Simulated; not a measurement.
# V_F in K2LiAlF6 (Fm-3m): charge-transition levels and formation energies, part 2 of 2

Wanted: the transition levels of a vacancy in K2LiAlF6 (Fm-3m), from a cell of 40 host atoms with 1 F taken out.

Place-levels on PBEsol runs: charge-transition levels and formation energies with image-charge correction and potential alignment at the atomic sites; PAW set soft_1.

So far. Step 4 (Placing the levels, PBEsol, cutoff 200): Under PBEsol the gap is 7.22 eV, (+1/0) 5.18, (0/−1) 5.88 eV; the stage before (PBEsol) gave a gap of 7.69 eV and levels within 0.63 eV of these. Step 5 (Levels against the band edges, PBEsol, cutoff 300): Under PBEsol the gap is 7.68 eV, (+1/0) 5.56, (0/−1) 6.54 eV; the stage before (PBEsol) gave a gap of 7.22 eV and levels within 0.66 eV of these.

## Step 6: Levels against the band edges, PBEsol, cutoff 380

File qm1.s2/input.yaml:

```yaml
crystal:
  checkpoint: "../qm1.relax.run"
  host: checkpoint
total_charge: -1
basis:
  ecutwfc: 380
  xc_grid: 2
hamiltonian:
  xc: pbesol
  pseudopotentials: { kind: paw, paw: { folder: soft_1 }, xc_functional: pbe }
kpoints:
  mp_grid: { grid: [1, 1, 1], shift: [0.25, 0.25, 0.25] }
scf:
  occupations: { method: fixed }
  max_iter: 100
output:
  forces: true
  eigenvalues: true
  charged_corrections:
    epsilon: 2.12
    static_epsilon: 7.86
    defect_position: [0.5, 0.23308, 0.5]
checkpoint:
  write: "../qm1.s2.run"
  compress: false
  write_wavefunctions: false
  write_every: 100000
```

The job ended after 7.5 s (8 threads of Arm Neoverse N1, shared host; peak memory 0.7 GiB).

File levels.s2.yaml:

```yaml
host:
  run: host.s2.run
  levels_from: { run: edges.s2.run }
states: [qm1.s2.run, q0_M1.s2.run, qp1.s2.run]
geometry_from:
  qm1.s2.run: qm1.relax.run
  q0_M1.s2.run: q0_M1.relax.run
  qp1.s2.run: qp1.relax.run
  host.s2.run: host.relax.run
```

Run with:

```bash
$ dft place-levels levels.s2.yaml -- --threads 8 --pin off --max-ram 15073MiB
```

Numbers of over 12 decimals in the logs are rounded to 6 here.

What it wrote:

```text
(+1/0) 5.556 eV above the valence edge, 2.136 eV under the conduction edge
(0/-1) 6.520 eV above the valence edge, 1.173 eV under the conduction edge
[...]
[... the lines on each state left out ...]
```

It took 0.31 s on 8 threads.

Under PBEsol the gap is 7.69 eV, (+1/0) 5.56, (0/−1) 6.52 eV; the stage before (PBEsol) gave a gap of 7.68 eV and levels within 0.02 eV of these.

## Step 7: place-levels, PBEsol, cutoff 460

qm1.s3/input.yaml, as its differences from qm1.s2/input.yaml of step 6:

```diff
@@ -5,3 +5,3 @@
 basis:
-  ecutwfc: 380
+  ecutwfc: 460
   xc_grid: 2
@@ -23,3 +23,3 @@
 checkpoint:
-  write: "../qm1.s2.run"
+  write: "../qm1.s3.run"
   compress: false
```

Elapsed: 7.2 s, on 8 threads; peak memory 0.85 GiB; 44 s of CPU time.

File levels.s3.yaml:

```yaml
host:
  run: host.s3.run
  levels_from: { run: edges.s3.run }
states: [qm1.s3.run, q0_M1.s3.run, qp1.s3.run]
geometry_from:
  qm1.s3.run: qm1.relax.run
  q0_M1.s3.run: q0_M1.relax.run
  qp1.s3.run: qp1.relax.run
  host.s3.run: host.relax.run
```

Run with:

```bash
$ dft place-levels levels.s3.yaml -- --threads 8 --pin off --max-ram 15073MiB
```

What it wrote:

```text
(+1/0) 5.552 eV above the valence edge, 2.138 eV under the conduction edge
(0/-1) 6.517 eV above the valence edge, 1.174 eV under the conduction edge
[...]
[... the lines on each state left out ...]
```

It took 0.32 s on 8 threads.

Under PBEsol the gap is 7.69 eV, (+1/0) 5.55, (0/−1) 6.52 eV; the stage before (PBEsol) gave a gap of 7.69 eV and levels within 0.00 eV of these.

## Step 8: place-levels, PBEsol, cutoff 520

qm1.s4/input.yaml, as its differences from qm1.s3/input.yaml of step 7:

```diff
@@ -5,3 +5,3 @@
 basis:
-  ecutwfc: 460
+  ecutwfc: 520
   xc_grid: 2
@@ -23,3 +23,3 @@
 checkpoint:
-  write: "../qm1.s3.run"
+  write: "../qm1.s4.run"
   compress: false
```

Elapsed: 8.8 s, on 8 threads; peak memory 0.94 GiB; 53 s of CPU time.

File levels.s4.yaml:

```yaml
host:
  run: host.s4.run
  levels_from: { run: edges.s4.run }
states: [qm1.s4.run, q0_M1.s4.run, qp1.s4.run]
geometry_from:
  qm1.s4.run: qm1.relax.run
  q0_M1.s4.run: q0_M1.relax.run
  qp1.s4.run: qp1.relax.run
  host.s4.run: host.relax.run
```

Run with:

```bash
$ dft place-levels levels.s4.yaml -- --threads 8 --pin off --max-ram 15073MiB
```

What it wrote:

```text
(+1/0) 5.553 eV above the valence edge, 2.137 eV under the conduction edge
(0/-1) 6.516 eV above the valence edge, 1.174 eV under the conduction edge
[...]
[... the lines on each state left out ...]
```

Run time: 0.36 s. Hardware: 8 threads.

Under PBEsol the gap is 7.69 eV, (+1/0) 5.55, (0/−1) 6.52 eV; the stage before (PBEsol) gave a gap of 7.69 eV and levels within 0.00 eV of these.

## Step 9: Levels against the band edges, PBEsol, cutoff 800

qm1.s5/input.yaml, as its differences from qm1.s4/input.yaml of step 8:

```diff
@@ -5,3 +5,3 @@
 basis:
-  ecutwfc: 520
+  ecutwfc: 800
   xc_grid: 2
@@ -23,3 +23,3 @@
 checkpoint:
-  write: "../qm1.s4.run"
+  write: "../qm1.s5.run"
   compress: false
```

Elapsed: 19 s, on 8 threads; peak memory 1.5 GiB; 100 s of CPU time.

File levels.s5.yaml:

```yaml
host:
  run: host.s5.run
  levels_from: { run: edges.s5.run }
states: [qm1.s5.run, q0_M1.s5.run, qp1.s5.run]
geometry_from:
  qm1.s5.run: qm1.relax.run
  q0_M1.s5.run: q0_M1.relax.run
  qp1.s5.run: qp1.relax.run
  host.s5.run: host.relax.run
```

Run with:

```bash
$ dft place-levels levels.s5.yaml -- --threads 8 --pin off --max-ram 15073MiB
```

What it wrote:

```text
(+1/0) 5.552 eV above the valence edge, 2.137 eV under the conduction edge
(0/-1) 6.517 eV above the valence edge, 1.172 eV under the conduction edge
[...]
[... the lines on each state left out ...]
```

Wall time 0.29 s (8 threads).

Under PBEsol the gap is 7.69 eV, (+1/0) 5.55, (0/−1) 6.52 eV; the stage before (PBEsol) gave a gap of 7.69 eV and levels within 0.00 eV of these.

## Step 10: Cost and result

Levels between neighbouring charges, in eV above each run's own valence top:

```csv
,gap (eV),(+1/0),(0/−1),CPU time a state at this stage (restarts are quicker than cold starts)
"PBEsol, (¼, ¼, ¼)",7.69,5.55,6.52,34 s
cutoff 200 eV,7.22,5.18,5.88,26 s
cutoff 300 eV,7.68,5.56,6.54,41 s
cutoff 380 eV,7.69,5.56,6.52,52 s
cutoff 460 eV,7.69,5.55,6.52,65 s
cutoff 520 eV,7.69,5.55,6.52,77 s
cutoff 800 eV,7.69,5.55,6.52,2.3 min
```

Cost of the single points in the series (mean over the states), on Arm Neoverse N1, shared host:

```csv
setting,threads,wall time,peak memory (GiB),SCF cycles,plane waves
cutoff 200 eV,8,4.7 s,0.56,11,3071
cutoff 300 eV,8,7.7 s,0.80,12,5695
cutoff 380 eV,8,8.7 s,1.0,12,8217
cutoff 460 eV,8,10 s,1.3,12,10827
cutoff 520 eV,8,13 s,1.5,12,13037
cutoff 800 eV,8,21 s,2.4,11,24837
```

## Step 11: Summary of results

```yaml
gap_of_the_host: 7.69 eV (PBEsol)
level_plus_1_over_0: 5.55 eV above the valence top
level_0_minus_1: 6.52 eV above the valence top
lowest_of_the_charges_placed_just_above_the_valence_top_0p02_ev: +1
lowest_of_the_charges_placed_just_below_the_conduction_bottom_0p02_ev: −1
lowest_formation_energy_at_mid_gap_of_the_charges_run_elemental_references: 5.01 eV
```

Of the charges placed (−1, 0 and +1), the lowest changes at 5.55 eV (+1/0) and 6.52 eV (0/−1) above the valence top, in a gap of 7.69 eV. Charges above +1 and below −1 were not placed, so these runs say nothing of levels that involve them. States placed: +1 at 0 μB; 0 at 1 μB; −1 at 0 μB. Other spin states or structures, where not listed, weren't placed. Against the last setting (cutoff 800 eV) the levels differ by up to 0.63 eV at cutoff 200 eV, 0.02 eV at cutoff 300 eV, 0.00 eV at cutoff 380 eV, 0.00 eV at cutoff 460 eV, 0.00 eV at cutoff 520 eV; coarse members of the series are not the defect's levels. The program doubts the alignment of potentials for at least one state, a sign that the cell is small. Limits: one k-point off the zone centre stands for the whole zone; the images are only 7.8 Å apart; PBEsol makes the gap too small and tends to spread out bound carriers; where a gas molecule sets a chemical potential or the host's formation energy, its binding is uncorrected.

[Logs are printed without paths, hosts, clocks, repeated set-up lines and the standing remarks that a program may print on its own settings, such as how far it seeks lower states.]

[Hosts, paths, dates, database ids (printed as entryN), source tags and the programs' standing remarks are cut or masked in the printed files.]

[Where a table of states has a column of steps, it counts the stored structures, which are thinned; the runs took as many ionic steps or more.]

[A defect's name tells the site on which it was built; relaxed atoms can leave that site.]

[For some hosts the program warned that the k-mesh of the response run may be too coarse for force constants and the static dielectric constant; such warnings are not shown here.]
